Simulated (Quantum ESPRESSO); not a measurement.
**CaSe (Fm-3m): phonons against volume**

Aim: how the vibrations of CaSe shift with volume, and the expansion that follows.

Experimental results on record:
- heat capacity C_P per formula unit 48.1 J/mol/K near room temperature (given in “High-Throughput Prediction of Finite-Temperature Properties using the Quasi-Harmonic Approximation”, 2016, arXiv:1603.06924)

Method: DFT PBE, scalar-relativistic, plane waves, GBRV ultrasoft pseudopotentials, in Quantum ESPRESSO 7.5.

The database entry behind the starting cell differs from later determinations by our own check (0.1 to 0.3 % short, probably kX units), so it need not match the best structure at ambient conditions.

### 1. The structure

It takes space group Fm-3m (No. 225, cubic). The conventional cell has a = 5.912 Å, b = 5.912 Å, c = 5.912 Å, α = 90.00°, β = 90.00°, γ = 90.00°. Ca has 6 Se at 2.96 Å nearest. Se has 6 Ca at 2.96 Å nearest. Farther neighbours and most contacts between anions are not listed.

As a file:

```cif
data_structure
_symmetry_space_group_name_H-M 'Fm-3m'
_symmetry_Int_Tables_number 225
_cell_length_a 5.9120
_cell_length_b 5.9120
_cell_length_c 5.9120
_cell_angle_alpha 90.000
_cell_angle_beta 90.000
_cell_angle_gamma 90.000
_cell_volume 206.63
loop_
_atom_site_label
_atom_site_type_symbol
_atom_site_symmetry_multiplicity
_atom_site_Wyckoff_symbol
_atom_site_fract_x
_atom_site_fract_y
_atom_site_fract_z
_atom_site_occupancy
Ca1 Ca 4 a 0.00000 0.00000 0.00000 1
Se1 Se 4 b 0.50000 0.00000 0.00000 1
```

### 2. Probe on a coarse mesh

A cheap single point shows whether the cell is a metal or an insulator and how far it is from rest; that sets the k-mesh and the occupations of what follows.

Input file probe.in:

```
 &control
    calculation='scf',
    prefix='x',
    outdir='./tmp',
    pseudo_dir='./pseudo',
    tprnfor=.true.,
    tstress=.true.,
    verbosity='high',
 /
 &system
    ibrav=0,
    nat=2,
    ntyp=2,
    ecutwfc=40.0,
    ecutrho=240.0,
    occupations='smearing',
    smearing='gaussian',
    degauss=0.01,
 /
 &electrons
    conv_thr=1.0d-07,
    mixing_beta=0.7,
    electron_maxstep=100,
 /
ATOMIC_SPECIES
 Ca     40.0780  Ca.upf
 Se     78.9710  Se.upf
CELL_PARAMETERS angstrom
     0.000000000    2.956000000    2.956000000
     2.956000000    0.000000000    2.956000000
     2.956000000    2.956000000    0.000000000
ATOMIC_POSITIONS crystal
 Ca     0.000000000   0.000000000   0.000000000
 Se     0.500000000   0.500000000   0.500000000
K_POINTS automatic
 6 6 6 0 0 0
```

Run with:

```bash
> OMP_NUM_THREADS=1 mpirun -n 4 pw.x -nk 4 -in probe.in > probe.out
```

The log of the run:

```text
Program PWSCF v.7.5

     This program is part of the open-source Quantum ESPRESSO suite
     for quantum simulation of materials; please cite
         "P. Giannozzi et al., J. Phys.:Condens. Matter 21 395502 (2009);
         "P. Giannozzi et al., J. Phys.:Condens. Matter 29 465901 (2017);
         "P. Giannozzi et al., J. Chem. Phys. 152 154105 (2020);
     in publications or presentations arising from this work. More details at

     Message from routine setup:
     using ibrav=0 with symmetry is DISCOURAGED, use correct ibrav instead

     G-vector sticks info
     --------------------
     sticks:   dense  smooth     PW     G-vecs:    dense   smooth      PW
     Sum        1039     685    211                22075    11935    2085

     Using Slab Decomposition

     bravais-lattice index     =            0
     lattice parameter (alat)  =       7.8998  a.u.
     unit-cell volume          =     348.6100 (a.u.)^3
     number of atoms/cell      =            2
     number of atomic types    =            2
     number of electrons       =        16.00
     number of Kohn-Sham states=           12
     kinetic-energy cutoff     =      40.0000  Ry
     charge density cutoff     =     240.0000  Ry
     scf convergence threshold =      1.0E-07
     mixing beta               =       0.7000
     number of iterations used =            8  plain     mixing
     Exchange-correlation= SLA  PW   PBE  PBE
                           (   1   4   3   4   0   0   0)

     celldm(1)=   7.899840  celldm(2)=   0.000000  celldm(3)=   0.000000
     celldm(4)=   0.000000  celldm(5)=   0.000000  celldm(6)=   0.000000

     crystal axes: (cart. coord. in units of alat)
               a(1) = (   0.000000   0.707107   0.707107 )
               a(2) = (   0.707107   0.000000   0.707107 )
               a(3) = (   0.707107   0.707107   0.000000 )

     reciprocal axes: (cart. coord. in units 2 pi/alat)
               b(1) = ( -0.707107  0.707107  0.707107 )
               b(2) = (  0.707107 -0.707107  0.707107 )
               b(3) = (  0.707107  0.707107 -0.707107 )

     PseudoPot. # 1 for Ca read from file:
     ./pseudo/Ca.upf
     Pseudo is Ultrasoft + core correction, Zval = 10.0
     Using radial grid of  845 points,  6 beta functions with:
                l(1) =   0
                l(2) =   0
                l(3) =   1
                l(4) =   1
                l(5) =   2
                l(6) =   2
     Q(r) pseudized with  8 coefficients,  rinner =    1.500   1.500   1.500
                                                       1.500   1.500

     PseudoPot. # 2 for Se read from file:
     ./pseudo/Se.upf
     Pseudo is Ultrasoft + core correction, Zval =  6.0
     Using radial grid of  877 points,  6 beta functions with:
                l(1) =   0
                l(2) =   0
                l(3) =   1
                l(4) =   1
                l(5) =   2
                l(6) =   2
     Q(r) pseudized with  8 coefficients,  rinner =    1.300   1.300   1.300
                                                       1.300   1.300

     atomic species   valence    mass     pseudopotential
     Ca               10.00    40.07800     Ca( 1.00)
     Se                6.00    78.97100     Se( 1.00)

     48 Sym. Ops., with inversion, found

                                    s                        frac. trans.

      isym =  1     identity

 cryst.   s( 1) = (     1          0          0      )
                  (     0          1          0      )
                  (     0          0          1      )

 cart.    s( 1) = (  1.0000000 -0.0000000  0.0000000 )
                  ( -0.0000000  1.0000000  0.0000000 )
                  ( -0.0000000  0.0000000  1.0000000 )

      isym =  2     180 deg rotation - cart. axis [0,0,1]

 cryst.   s( 2) = (     0          1         -1      )
                  (     1          0         -1      )
                  (     0          0         -1      )

 cart.    s( 2) = ( -1.0000000  0.0000000  0.0000000 )
                  (  0.0000000 -1.0000000  0.0000000 )
                  (  0.0000000 -0.0000000  1.0000000 )

      isym =  3     180 deg rotation - cart. axis [0,1,0]

 cryst.   s( 3) = (     0         -1          1      )
                  (     0         -1          0      )
                  (     1         -1          0      )

 cart.    s( 3) = ( -1.0000000 -0.0000000 -0.0000000 )
                  (  0.0000000  1.0000000 -0.0000000 )
                  (  0.0000000  0.0000000 -1.0000000 )

      isym =  4     180 deg rotation - cart. axis [1,0,0]

 cryst.   s( 4) = (    -1          0          0      )
                  (    -1          0          1      )
                  (    -1          1          0      )

 cart.    s( 4) = (  1.0000000  0.0000000 -0.0000000 )
                  ( -0.0000000 -1.0000000 -0.0000000 )
                  ( -0.0000000 -0.0000000 -1.0000000 )

      isym =  5     180 deg rotation - cart. axis [1,1,0]

 cryst.   s( 5) = (    -1          0          1      )
[...]
cart.    s( 5) = ( -0.0000000  1.0000000 -0.0000000 )
[...]
isym =  6     180 deg rotation - cart. axis [1,-1,0]

 cryst.   s( 6) = (     0         -1          0      )
[...]
cart.    s( 6) = (  0.0000000 -1.0000000 -0.0000000 )
[...]
isym =  7      90 deg rotation - cart. axis [0,0,-1]

 cryst.   s( 7) = (     0          1          0      )
[...]
cart.    s( 7) = (  0.0000000  1.0000000  0.0000000 )
[...]
isym =  8      90 deg rotation - cart. axis [0,0,1]

 cryst.   s( 8) = (     1          0         -1      )
[...]
cart.    s( 8) = ( -0.0000000 -1.0000000  0.0000000 )
[...]
isym =  9     180 deg rotation - cart. axis [1,0,1]

 cryst.   s( 9) = (    -1          1          0      )
[...]
cart.    s( 9) = (  0.0000000  0.0000000  1.0000000 )
[...]
isym = 10     180 deg rotation - cart. axis [-1,0,1]

 cryst.   s(10) = (     0          0         -1      )
[...]
cart.    s(10) = ( -0.0000000  0.0000000 -1.0000000 )
[...]
isym = 11      90 deg rotation - cart. axis [0,1,0]

 cryst.   s(11) = (     0          0          1      )
[...]
cart.    s(11) = ( -0.0000000 -0.0000000  1.0000000 )
[...]
isym = 12      90 deg rotation - cart. axis [0,-1,0]

 cryst.   s(12) = (     1         -1          0      )
[...]
10.5605  11.5238  11.5494  11.5494

     occupation numbers
     1.0000   1.0000   1.0000   1.0000   1.0000   1.0000   1.0000   1.0000
     0.0000   0.0000   0.0000   0.0000

          k = 0.2357 0.0000-0.0000 (  1475 PWs)   bands (ev):

   -33.7224 -14.7396 -14.7217 -14.7217  -5.5644   4.6107   5.6787   5.6787
     9.2020  10.1284  10.4917  10.6471

     occupation numbers
     1.0000   1.0000   1.0000   1.0000   1.0000   1.0000   1.0000   1.0000
     0.0000   0.0000   0.0000   0.0000

          k = 0.3536 0.1179-0.1179 (  1484 PWs)   bands (ev):

   -33.7196 -14.7798 -14.7278 -14.7267  -5.3185   3.7065   5.0606   5.2638
     9.2942  10.9007  11.0186  11.5867

     occupation numbers
     1.0000   1.0000   1.0000   1.0000   1.0000   1.0000   1.0000   1.0000
     0.0000   0.0000   0.0000   0.0000

          k =-0.2357-0.4714 0.4714 (  1493 PWs)   bands (ev):

   -33.7174 -14.8124 -14.7355 -14.7276  -5.0939   3.0868   4.5749   4.9060
    10.0877  11.5282  11.6592  11.8718

     occupation numbers
     1.0000   1.0000   1.0000   1.0000   1.0000   1.0000   1.0000   1.0000
     0.0000   0.0000   0.0000   0.0000

          k =-0.1179-0.3536 0.3536 (  1487 PWs)   bands (ev):

   -33.7179 -14.8049 -14.7401 -14.7214  -5.1346   3.2035   4.6518   4.8901
    10.5012  11.0459  11.4476  11.7312

     occupation numbers
     1.0000   1.0000   1.0000   1.0000   1.0000   1.0000   1.0000   1.0000
     0.0000   0.0000   0.0000   0.0000

          k = 0.0000-0.2357 0.2357 (  1492 PWs)   bands (ev):

[...]
occupation numbers
[...]
k = 0.4714 0.0000-0.0000 (  1479 PWs)   bands (ev):

[...]
occupation numbers
[...]
k =-0.1179-0.5893 0.5893 (  1492 PWs)   bands (ev):

[...]
occupation numbers
[...]
k =-0.0000-0.4714 0.4714 (  1484 PWs)   bands (ev):

[...]
occupation numbers
[...]
k =-0.7071 0.0000 0.0000 (  1524 PWs)   bands (ev):

   -33.7157 -14.7961 -14.7466 -14.7466  -5.1803   3.5171   5.1067   5.1067
     8.0660  11.0842  11.1065  12.0841

     occupation numbers
     1.0000   1.0000   1.0000   1.0000   1.0000   1.0000   1.0000   1.0000
     0.0000   0.0000   0.0000   0.0000

          k =-0.2357-0.4714 0.7071 (  1492 PWs)   bands (ev):

   -33.7174 -14.7904 -14.7496 -14.7312  -5.1632   3.4783   4.6539   4.8575
     9.6121  11.0989  11.5962  11.7522

     occupation numbers
     1.0000   1.0000   1.0000   1.0000   1.0000   1.0000   1.0000   1.0000
     0.0000   0.0000   0.0000   0.0000

          k =-0.1179-0.3536 0.5893 (  1498 PWs)   bands (ev):

   -33.7163 -14.7929 -14.7588 -14.7377  -5.0839   3.5158   4.2276   4.7062
    10.4816  10.5611  11.7796  11.9471

     occupation numbers
     1.0000   1.0000   1.0000   1.0000   1.0000   1.0000   1.0000   1.0000
     0.0000   0.0000   0.0000   0.0000

          k =-0.7071 0.2357 0.0000 (  1494 PWs)   bands (ev):

   -33.7157 -14.7837 -14.7589 -14.7515  -5.1135   3.7565   4.4622   4.5315
     9.3606  11.2273  11.3939  11.8539

     occupation numbers
     1.0000   1.0000   1.0000   1.0000   1.0000   1.0000   1.0000   1.0000
     0.0000   0.0000   0.0000   0.0000

     the Fermi energy is     7.4322 ev

!    total energy              =    -118.82542008 Ry
     estimated scf accuracy    <       0.00000003 Ry
     smearing contrib. (-TS)   =      -0.00000000 Ry
     internal energy E=F+TS    =    -118.82542008 Ry

     The total energy is F=E-TS. E is the sum of the following terms:
     one-electron contribution =     -28.99246502 Ry
     hartree contribution      =      19.42243816 Ry
     xc contribution           =     -41.73793171 Ry
     ewald contribution        =     -67.51746152 Ry

     convergence has been achieved in   7 iterations

     Forces acting on atoms (cartesian axes, Ry/au):

     atom    1 type  1   force =    -0.00000000   -0.00000000    0.00000000
     atom    2 type  2   force =     0.00000000    0.00000000   -0.00000000
     The non-local contrib.  to forces
     atom    1 type  1   force =    -0.00000000    0.00000000    0.00000000
     atom    2 type  2   force =    -0.00000000   -0.00000000    0.00000000
     The ionic contribution  to forces
     atom    1 type  1   force =    -0.00000000   -0.00000000   -0.00000000
     atom    2 type  2   force =    -0.00000000    0.00000000   -0.00000000
     The local contribution  to forces
     atom    1 type  1   force =    -0.00000000   -0.00000000   -0.00000000
     atom    2 type  2   force =     0.00000000   -0.00000000    0.00000000
     The core correction contribution to forces
     atom    1 type  1   force =    -0.00000000   -0.00000000    0.00000000
     atom    2 type  2   force =     0.00000000    0.00000000    0.00000000
     The Hubbard contrib.    to forces
     atom    1 type  1   force =     0.00000000    0.00000000    0.00000000
     atom    2 type  2   force =     0.00000000    0.00000000    0.00000000
     The SCF correction term to forces
     atom    1 type  1   force =     0.00000000   -0.00000000   -0.00000000
     atom    2 type  2   force =     0.00000000   -0.00000000    0.00000000

     Total force =     0.000000     Total SCF correction =     0.000000

     Computing stress (Cartesian axis) and pressure

          total   stress  (Ry/bohr**3)                   (kbar)     P=       11.54
   0.00007843  -0.00000000   0.00000000           11.54       -0.00        0.00
  -0.00000000   0.00007843  -0.00000000           -0.00       11.54       -0.00
  -0.00000000  -0.00000000   0.00007843           -0.00       -0.00       11.54

     kinetic stress (kbar)   7636.65     -0.00      0.00
                               -0.00   7636.65     -0.00
                                0.00     -0.00   7636.65

     local   stress (kbar)  -2744.71     -0.00     -0.00
                               -0.00  -2744.71     -0.00
                               -0.00     -0.00  -2744.71

     nonloc. stress (kbar)   4324.82      0.00     -0.00
                                0.00   4324.82     -0.00
                               -0.00     -0.00   4324.82

     hartree stress (kbar)   2731.93      0.00      0.00
                                0.00   2731.93      0.00
                                0.00      0.00   2731.93

     exc-cor stress (kbar)   8874.46     -0.00      0.00
                               -0.00   8874.46      0.00
                                0.00      0.00   8874.46

     corecor stress (kbar) -11314.70     -0.00     -0.00
                               -0.00 -11314.70     -0.00
                               -0.00     -0.00 -11314.70

     ewald   stress (kbar)  -9496.92      0.00      0.00
                                0.00  -9496.92      0.00
                                0.00      0.00  -9496.92

     hubbard stress (kbar)      0.00      0.00      0.00
                                0.00      0.00      0.00
                                0.00      0.00      0.00

     DFT-D   stress (kbar)      0.00      0.00      0.00
[...]
XDM     stress (kbar)      0.00      0.00      0.00
[...]
dft-nl  stress (kbar)      0.00      0.00      0.00
                                0.00      0.00      0.00
                                0.00      0.00      0.00

     TS-vdW  stress (kbar)      0.00      0.00      0.00
                                0.00      0.00      0.00
                                0.00      0.00      0.00

     MDB     stress (kbar)      0.00      0.00      0.00
                                0.00      0.00      0.00
                                0.00      0.00      0.00

     3D-RISM stress (kbar)      0.00      0.00      0.00
                                0.00      0.00      0.00
                                0.00      0.00      0.00

     Writing all to output data dir ./tmp/x.save/ :
     XML data file, charge density, pseudopotentials, collected wavefunctions

   JOB DONE.
```

Run time: 2.4 s. Hardware: 4 MPI ranks of Arm Neoverse V2, shared host; 9.2 s of CPU time.

This step gave:

```
volume per atom   : 25.83 Å³
pressure          : 1.154 GPa
gap on the k-mesh : 2.024 eV
```

The start is under 1.2 GPa at this level and looks like an insulator or semiconductor on this mesh.

(Part 1 of 8 ends here.)

[Logs are printed without paths, hosts, clocks, repeated set-up lines and the standing remarks that a program may print on its own settings, such as how far it seeks lower states.]

[Hosts, paths, dates, database ids (printed as entryN), source tags and the programs' standing remarks are cut or masked in the printed files.]

[A step with changed settings may run another functional than the one named; its input shows which.]

[Of the runs on displaced cells, only some may be shown.]
